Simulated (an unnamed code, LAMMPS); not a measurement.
**Amorphous 75TiO2-25Al2O3 (mol %) (84 atoms): geometry optimisation**

Aim: bring amorphous 75TiO2-25Al2O3 (mol %) (84 atoms) to a nearby minimum of the energy and see what moves.

Main program and level: unnamed code; Kohn-Sham DFT, PBE, PAW (set soft_2), plane waves.

## Step 1: The starting structure

The cell holds 84 atoms: 18 Ti, 12 Al and 54 O. Its edges and angles: a = 10.018 Å, b = 10.018 Å, c = 10.018 Å, α = 90.0°, β = 90.0°, γ = 90.0°. 84 atoms (18 Ti, 12 Al, 54 O) placed at random at 3.38 g/cm³, melted at 5000 K for 10 ps at fixed volume with the Morse and Coulomb pair potential with partial charges (Pedone, Malavasi, Menziani, Cormack and Segre, J. Phys. Chem. B 110, 11780 (2006)). Quenched from 5000 K to 300 K at 50 K/ps and fixed volume, held 5 ps, then minimised at fixed cell.

Before any run, some limits are plain. The quench rate of 50 K/ps is many orders above laboratory rates, so the cell is likely richer in defects and strain than a real sample. The network of bonds at the start is that of the classical potential that made the cell. Only the Γ point is sampled, in a cell whose shortest periodic width is 10 Å.

## Step 2: The classical run that made the cell

A classical potential supplies the starting structure, since it reaches far longer times than DFT.

This step: classical MD, Morse and Coulomb pair potential with partial charges (Pedone, Malavasi, Menziani, Cormack and Segre, J. Phys. Chem. B 110, 11780 (2006)) (LAMMPS 22 Jul 2025 - Update 4).

in.lmp reads:

```
# melt-quench of Ti18Al12O54
units metal
atom_style charge
boundary p p p
region box block 0 10.0183 0 10.0183 0 10.0183
create_box 3 box
mass 1 47.8670   # Ti
mass 2 26.9815   # Al
mass 3 15.9990   # O
create_atoms 1 random 18 41526 NULL overlap 1.5 maxtry 2000
create_atoms 2 random 12 41533 NULL overlap 1.5 maxtry 2000
create_atoms 3 random 54 41540 NULL overlap 1.5 maxtry 2000
pair_style hybrid/overlay pedone 5.5 coul/long 8.0
pair_coeff * * coul/long
pair_coeff 1 3 pedone 0.024235 2.254703 2.708943 1   # Ti-O
pair_coeff 2 3 pedone 0.361581 1.900442 2.164818 0.9   # Al-O
pair_coeff 3 3 pedone 0.042395 1.379316 3.618701 22   # O-O
set type 1 charge 2.4
set type 2 charge 1.8
set type 3 charge -1.2
kspace_style pppm 1.0e-4
neigh_modify delay 0 every 1 check yes
thermo_style custom step time temp pe press density
thermo_modify norm yes
timestep 0.002
thermo 100
min_style cg
minimize 1e-4 1e-4 200 2000
reset_timestep 0
velocity all create 5000 41527 mom yes dist gaussian
fix lim all nve/limit 0.05
fix lan all langevin 5000 5000 0.2 41528 zero yes
thermo 500
run 1000 post no
# [... 10 lines left out ...]
thermo 1250
fix md all nvt temp 300 300 0.2
run 2500 post no
unfix md
thermo 100
min_style cg
minimize 0 1e-3 2000 20000
write_dump all custom glass.dump id type xs ys zs modify sort id
```

The run is started by

```bash
$ lmp -in in.lmp -log none -nocite
```

Numbers of over 12 decimals in the logs are rounded to 6 here.

Output:

```text
LAMMPS (22 Jul 2025 - Update 4)
Created orthogonal box = (0 0 0) to (10.0183 10.0183 10.0183)
Created 18 atoms
Created 12 atoms
Created 54 atoms
PPPM initialization ...
  G vector (1/distance) = 0.39007036
  grid = 12 12 12
  estimated relative force accuracy = 4.470581e-05
   Step          Time           Temp          PotEng         Press         Density
         0   0              0             -1.3348748      945644.63      3.384378
        89   0.178          0             -14.729997      14211.886      3.384378
Minimization stats:
  Stopping criterion = energy tolerance
[... 36 lines left out ...]
     55000   110            273.88301     -14.76346      -14966.692      3.384378
     55500   111            260.68256     -14.758213     -1158.9583      3.384378
   Step          Time           Temp          PotEng         Press         Density
     55500   111            260.68256     -14.758213     -1158.9583      3.384378
     55514   111.028        260.68256     -14.797618     -17456.623      3.384378
Minimization stats:
  Stopping criterion = linesearch alpha is zero
  Energy initial, next-to-last, final =
     -14.7582126051631  -14.7976177843739  -14.7976177843739
  Force two-norm initial, final = 11.342836 0.4924702
  Iterations, force evaluations = 14 61
```

## Step 3: Single point at the start

A single point comes first, to see the forces before anything moves.

input.yaml reads:

```yaml
crystal:
  lattice:
    - [10.0183, 0.0, 0.0]
    - [0.0, 10.0183, 0.0]
    - [0.0, 0.0, 10.0183]
  atoms:
    - { symbol: Ti, position: [0.88602, 0.83819, 0.43629] }
    - { symbol: Ti, position: [0.22723, 0.57619, 0.24711] }
    - { symbol: Ti, position: [0.11607, 0.30471, 0.97788] }
    - { symbol: Ti, position: [0.4232, 0.31101, 0.40679] }
    - { symbol: Ti, position: [0.41743, 0.62199, 0.5166] }
    - { symbol: Ti, position: [0.85351, 0.06345, 0.69331] }
    - { symbol: Ti, position: [0.27021, 0.62907, 0.90623] }
    - { symbol: Ti, position: [0.17769, 0.91561, 0.16871] }
    - { symbol: Ti, position: [0.34136, 0.9334, 0.58642] }
    - { symbol: Ti, position: [0.47546, 0.01371, 0.25224] }
    - { symbol: Ti, position: [0.62675, 0.17094, 0.90666] }
    - { symbol: Ti, position: [0.3844, 0.34727, 0.72325] }
    - { symbol: Ti, position: [0.67907, 0.7569, 0.71174] }
    - { symbol: Ti, position: [0.97493, 0.78241, 0.89143] }
    - { symbol: Ti, position: [0.43029, 0.33738, 0.11205] }
    - { symbol: Ti, position: [0.89674, 0.62432, 0.19583] }
    - { symbol: Ti, position: [0.87317, 0.48548, 0.77955] }
    - { symbol: Ti, position: [0.76074, 0.40554, 0.44531] }
    - { symbol: Al, position: [0.92789, 0.03804, 0.99981] }
    - { symbol: Al, position: [0.08441, 0.08974, 0.44519] }
    - { symbol: Al, position: [0.09039, 0.32054, 0.61331] }
    - { symbol: Al, position: [0.6356, 0.57465, 0.98822] }
    - { symbol: Al, position: [0.61971, 0.73061, 0.27833] }
    - { symbol: Al, position: [0.38654, 0.94251, 0.93463] }
    - { symbol: Al, position: [0.80592, 0.11368, 0.30958] }
    - { symbol: Al, position: [0.58432, 0.07134, 0.53367] }
    - { symbol: Al, position: [0.13373, 0.64963, 0.57518] }
    - { symbol: Al, position: [0.65715, 0.85623, 0.01312] }
    - { symbol: Al, position: [0.13672, 0.07093, 0.76188] }
    - { symbol: Al, position: [0.02787, 0.33933, 0.29874] }
    - { symbol: O, position: [0.30894, 0.75313, 0.60625] }
    - { symbol: O, position: [0.33869, 0.4189, 0.26763] }
    - { symbol: O, position: [0.39928, 0.43114, 0.55523] }
    - { symbol: O, position: [0.23963, 0.59817, 0.43504] }
    - { symbol: O, position: [0.07767, 0.48949, 0.61744] }
    - { symbol: O, position: [0.06696, 0.90296, 0.02899] }
    - { symbol: O, position: [0.42035, 0.19056, 0.26243] }
    - { symbol: O, position: [0.80418, 0.54037, 0.33572] }
    - { symbol: O, position: [0.33986, 0.98452, 0.10762] }
    - { symbol: O, position: [0.81216, 0.43223, 0.61386] }
    - { symbol: O, position: [0.43856, 0.17679, 0.53114] }
    - { symbol: O, position: [0.29618, 0.2881, 0.0004] }
    - { symbol: O, position: [0.49146, 0.65103, 0.35415] }
    - { symbol: O, position: [0.22148, 0.54514, 0.05734] }
    - { symbol: O, position: [0.57834, 0.8789, 0.17217] }
    - { symbol: O, position: [0.5689, 0.65152, 0.61995] }
    - { symbol: O, position: [0.29294, 0.00023, 0.80136] }
    - { symbol: O, position: [0.71614, 0.79808, 0.40397] }
    - { symbol: O, position: [0.63963, 0.07037, 0.35629] }
    - { symbol: O, position: [0.5173, 0.25913, 0.79758] }
    - { symbol: O, position: [0.36067, 0.77492, 0.94206] }
    - { symbol: O, position: [0.1826, 0.01811, 0.56929] }
    - { symbol: O, position: [0.99116, 0.17766, 0.64848] }
    - { symbol: O, position: [0.40114, 0.94011, 0.40238] }
    - { symbol: O, position: [0.04754, 0.51576, 0.26542] }
    - { symbol: O, position: [0.73455, 0.46785, 0.89582] }
    - { symbol: O, position: [0.86482, 0.27997, 0.35603] }
    - { symbol: O, position: [0.93414, 0.78422, 0.2694] }
    - { symbol: O, position: [0.84788, 0.07957, 0.14852] }
    - { symbol: O, position: [0.99544, 0.94993, 0.77455] }
    - { symbol: O, position: [0.84863, 0.66944, 0.76412] }
    - { symbol: O, position: [0.34299, 0.50488, 0.80146] }
    - { symbol: O, position: [0.57781, 0.23796, 0.06231] }
    - { symbol: O, position: [0.06772, 0.14047, 0.92079] }
    - { symbol: O, position: [0.94505, 0.64822, 0.02396] }
    - { symbol: O, position: [0.00874, 0.39914, 0.86441] }
    - { symbol: O, position: [0.71806, 0.14661, 0.60343] }
    - { symbol: O, position: [0.5025, 0.49433, 0.05422] }
    - { symbol: O, position: [0.91282, 0.01957, 0.43273] }
    - { symbol: O, position: [0.51539, 0.94277, 0.63605] }
    - { symbol: O, position: [0.11558, 0.27133, 0.43771] }
    - { symbol: O, position: [0.01206, 0.75452, 0.52595] }
    - { symbol: O, position: [0.2241, 0.2656, 0.71298] }
    - { symbol: O, position: [0.22357, 0.75366, 0.21834] }
    - { symbol: O, position: [0.55889, 0.99721, 0.93351] }
    - { symbol: O, position: [0.12356, 0.69649, 0.82315] }
    - { symbol: O, position: [0.13255, 0.02949, 0.29376] }
    - { symbol: O, position: [0.79452, 0.12784, 0.86166] }
    - { symbol: O, position: [0.77511, 0.89783, 0.65185] }
    - { symbol: O, position: [0.82133, 0.88452, 0.96236] }
    - { symbol: O, position: [0.05449, 0.29171, 0.14252] }
    - { symbol: O, position: [0.62393, 0.7298, 0.88757] }
    - { symbol: O, position: [0.7047, 0.66341, 0.1312] }
    - { symbol: O, position: [0.59721, 0.36123, 0.39802] }
kpoints:
  mp_grid: { grid: [1, 1, 1] }
hamiltonian:
  xc: pbe
scf:
  occupations: { method: fermi_dirac, width: 0.025 }
output:
  forces: true
```

The run is started by

```bash
$ dft run input.yaml --threads 4 --pin off --max-ram 8192MiB --backend cpu --events-out ev --progress --plain --runs-dir out
```

Output:

```text
Engine: dft, x86_64-unknown-linux-gnu
Pseudopotentials: kind: paw
Pseudopotential: Ti, paw, valence charge 12, recommended cutoff 420 eV (normal), Ti.paw
Pseudopotential: Al, paw, valence charge 3, recommended cutoff 420 eV (normal), Al.paw
Pseudopotential: O, paw, valence charge 6, recommended cutoff 420 eV (normal), O.paw
Functional definition: PBE
  parameter kappa = 0.804
  parameter beta = 0.066725
  exchange = pbe_x(kappa = kappa, mu = beta*pi^2/3)
  correlation = pbe_c(beta = beta)
Crystal: 84 atoms, lattice volume = 1005.500 Å³
Basis set: ecut = 420 eV, 19597 PW (Γ), exchange–correlation on 144×144×144 points (8 copies of the dense FFT grid, shifted against one another)
Bands: 372, of which v1, the nominal top of the filled ones, is band 288 counted from 1 (287 counted from 0)
Symmetry: 1 space group operations
Space group: P1 (ITA 1), of the structure as read, at distance tolerance 1.0e-4 Å
k-points: 1
Non-local potential: Ti, projectors of the file, l = 0: 3, l = 1: 2, l = 2: 3, l = 3: 1
Non-local potential: Al, projectors of the file, l = 0: 2, l = 1: 2, l = 2: 1
Non-local potential: O, projectors of the file, l = 0: 2, l = 1: 2, l = 2: 1
PAW form: soft (Blöchl's): semilocal exchange-correlation on the pseudo side does not see the compensation charge
PAW one-centre angular grid: Ti, 590 points (default); XC on 64 Gauss nodes
PAW one-centre angular grid: Al, 110 points (default); XC on 64 Gauss nodes
PAW one-centre angular grid: O, 110 points (default); XC on 64 Gauss nodes
Initial density: superposition of atomic densities (neutral atoms: chi_scale 0, normalization atom), corrected by the library's trained network
Initial wavefunctions: pseudopotential atomic-orbital guess
Functional: x = pbe(κ = 0.804, μ = 0.219515), c = pbe(β = 0.066725)
SCF iter   1: F=—  HF=-82191.006634 eV  |F-HF|=—  |Δ(HF+E_count)|=         —  Δρ=4.26e-3  dr2=1.92e-1  ethr=1.77e-3  ⟨swp⟩=6.0  Hψ=1405  notcnv=0  defer=52
preconditioner: auto → Resta (q_TF=auto, 2.486 Å⁻¹)  ε∞=6.2  [insulator: Δε(μ)=2.747 eV  Ē_g=10.687 eV  σ=0.025 eV  W_gap=1.00  n_scr=250 (ndim 8)  ℏωp=24.3 eV  f_vac=0.062  D(μ)=0.00/eV (n_scr^D=0)  ε∞_Penn≈6.2]
SCF iter   2: F=—  HF=-82190.987324 eV  |F-HF|=—  |Δ(HF+E_count)|=   1.93e-2  Δρ=2.20e-3  dr2=3.87e-2  ethr=3.34e-5  ⟨swp⟩=3.0  Hψ=718  notcnv=0  defer=80
SCF iter   3: F=—  HF=-82190.987767 eV  |F-HF|=—  |Δ(HF+E_count)|=   4.44e-4  Δρ=1.13e-3  dr2=1.66e-2  ethr=6.71e-6  ⟨swp⟩=2.0  Hψ=460  notcnv=0  defer=41
automatic band count: iteration 3 solves 333 bands in place of 372: the levels show a gap, and the empty bands left out lie too high to hold charge; the band table lists the bands solved (type scf.n_extra_bands for more)
SCF iter   4: F=—  HF=-82190.987087 eV  |F-HF|=—  |Δ(HF+E_count)|=   6.80e-4  Δρ=4.99e-4  dr2=3.56e-3  ethr=2.89e-6  ⟨swp⟩=3.0  Hψ=461  notcnv=0  defer=41
SCF iter   5: F=—  HF=-82190.986666 eV  |F-HF|=—  |Δ(HF+E_count)|=   4.21e-4  Δρ=2.33e-4  dr2=6.20e-4  ethr=6.18e-7  ⟨swp⟩=2.0  Hψ=456  notcnv=0  defer=41
SCF iter   6: F=—  HF=-82190.986721 eV  |F-HF|=—  |Δ(HF+E_count)|=   5.48e-5  Δρ=1.22e-4  dr2=1.63e-4  ethr=1.08e-7  ⟨swp⟩=2.0  Hψ=456  notcnv=0  defer=41
SCF iter   7: F=—  HF=-82190.986748 eV  |F-HF|=—  |Δ(HF+E_count)|=   2.74e-5  Δρ=5.48e-5  dr2=3.21e-5  ethr=2.82e-8  ⟨swp⟩=2.0  Hψ=478  notcnv=0  defer=41
SCF iter   8: F=—  HF=-82190.987918 eV  |F-HF|=—  |Δ(HF+E_count)|=   1.17e-3  Δρ=2.39e-5  dr2=6.24e-6  ethr=5.56e-9  ⟨swp⟩=2.0  Hψ=573  notcnv=0  defer=41
SCF iter   9: F=—  HF=-82190.987921 eV  |F-HF|=—  |Δ(HF+E_count)|=   2.47e-6  Δρ=1.23e-5  dr2=1.71e-6  ethr=1.08e-9  ⟨swp⟩=2.0  Hψ=534  notcnv=0  defer=41
SCF iter  10: F=—  HF=-82190.987921 eV  |F-HF|=—  |Δ(HF+E_count)|=   5.17e-7  Δρ=6.02e-6  dr2=4.49e-7  ethr=2.97e-10  ⟨swp⟩=2.0  Hψ=534  notcnv=0  defer=41
SCF iter  11: F=-82190.987921 eV  HF=-82190.987921 eV  |F-HF|=1.35e-8  |Δ(HF+E_count)|=   8.39e-8  Δρ=2.87e-6  dr2=9.42e-8  ethr=1.74e-11  ⟨swp⟩=2.0  Hψ=1159  notcnv=0
SCF 1 converged in 11 iterations: F = -82190.987921 eV  dr2 = 9.42e-8
  greatest PAW one-centre occupation: 0.999 electrons in one spin orbital (limit 2), on the Ti atom at site 5 (counted from 0), in its partial waves of l = 0
SCF converged after 11 iterations
Free energy (F): -82190.987921 eV
Harris-Foulkes:  -82190.987921 eV  (|F-HF|=1.35e-8)
Internal energy: -82190.987921 eV  (E = F + TS)
E sigma→0 (E₀):  -82190.987921 eV
Fermi energy:    7.126476 eV
--- Per-component energies (eV) ---
  E_band       = -4816.214542
  E_kinetic    = 14754.322096
  E_local      = -44831.468973  (includes V_loc(G=0)·N_el)
  E_nonlocal   = 2770.360974
  E_hartree    = 17586.974213
  E_xc         = -6252.263202
  E_vxc        = -7673.104403  (∫ρ·V_xc dr)
  E_paw        = -32982.306104  (= ΣΔE_a)
  E_vpaw       = -5010.408466  (= ΣTr[D̂ρ^β])
  E_aug_tail   = 0.135657  (compensation charges beyond the density's cutoff)
  E_ewald      = -33236.742582
  E_smearing   = -0.000000  (= −TS)
  E_closure    = -0.000000  (closes the sum)
  Σ components = -82190.987921   (vs F -82190.987921, Δ=0.00e0)
--- Forces (eV/Å), atoms counted from 1 ---
  atom   1  Ti    -0.52075684    -0.84949915     0.14687254
  atom   2  Ti    -0.38482707    -0.29772173    -0.28511796
  atom   3  Ti    -0.05400403     0.54509923     0.94677329
  atom   4  Ti     0.75952540    -0.51803198     0.58546233
  atom   5  Ti     0.43034857    -0.47653256    -1.32995753
  atom   6  Ti    -1.25177533     0.31569020    -0.15101439
  atom   7  Ti    -0.37997016     0.14352790     1.20543948
  atom   8  Ti     0.22081207     0.26696368     0.16313340
  atom   9  Ti     1.19383801    -0.49331015     0.38635162
  atom  10  Ti    -0.96274946    -0.01270887     1.92829231
  atom  11  Ti    -1.17888701    -0.00581567     0.57110383
  atom  12  Ti    -0.96744264     0.71552952    -0.71010128
  atom  13  Ti     0.73759199     0.09275078     0.12773559
  atom  14  Ti    -0.25921205    -0.45561631     0.22224759
[...]
atom  83  O     -0.29997065     0.26491945     0.00014927
  atom  84  O     -1.02656031    -0.21424176    -0.41928464
  max |Σ_I F_I| component: 6.14e-5 eV/Å
```

Elapsed: 38 s, on 4 threads of Intel Xeon at 2.50GHz (Skylake/Cascade Lake), shared host; peak memory 1.4 GiB; 66 s of CPU time.

In the SCF lines HF is the Harris–Foulkes energy and dr2 the Hartree energy of the density residual, in eV; the loop may stop once dr2 is under the threshold and the program's other checks hold. Hψ counts applications of the Hamiltonian.

The run gave:

| Item | Value |
| --- | --- |
| free energy | -82190.9879 eV |
| free energy per atom | -978.4641 eV/atom |
| SCF cycles | 11 |
| r.m.s. force component | 0.619 eV/Å |
| longest force | 2.155 eV/Å |
| Fermi energy | 7.126 eV |

The r.m.s. force component of 0.62 eV/Å sets the starting point.

Neighbours are counted within 2.64 Å (O-Ti), 2.33 Å (O-Al).

Length of the force by element and coordination:

```csv
element,coordination,atoms,mean length of the force (eV/Å),spread,least,most
Al,all,12,0.887,0.329,0.372,1.46
Al,4,9,0.971,0.340,0.372,1.46
Al,5,2,0.608,0.0383,0.569,0.646
Al,6,1,0.697,0,0.697,0.697
O,all,54,0.959,0.434,0.0862,2.02
O,2,25,0.998,0.425,0.389,1.73
O,3,28,0.943,0.434,0.0862,2.02
O,4,1,0.400,0,0.400,0.400
Ti,all,18,1.13,0.419,0.383,2.16
Ti,4,5,0.992,0.337,0.383,1.31
Ti,5,12,1.23,0.414,0.564,2.16
Ti,6,1,0.569,0,0.569,0.569
```

(Continued in part 2 of 3.)

[Logs are printed without paths, hosts, clocks, repeated set-up lines and the standing remarks that a program may print on its own settings, such as how far it seeks lower states.]

[Hosts, paths, dates, database ids (printed as entryN), source tags and the programs' standing remarks are cut or masked in the printed files.]
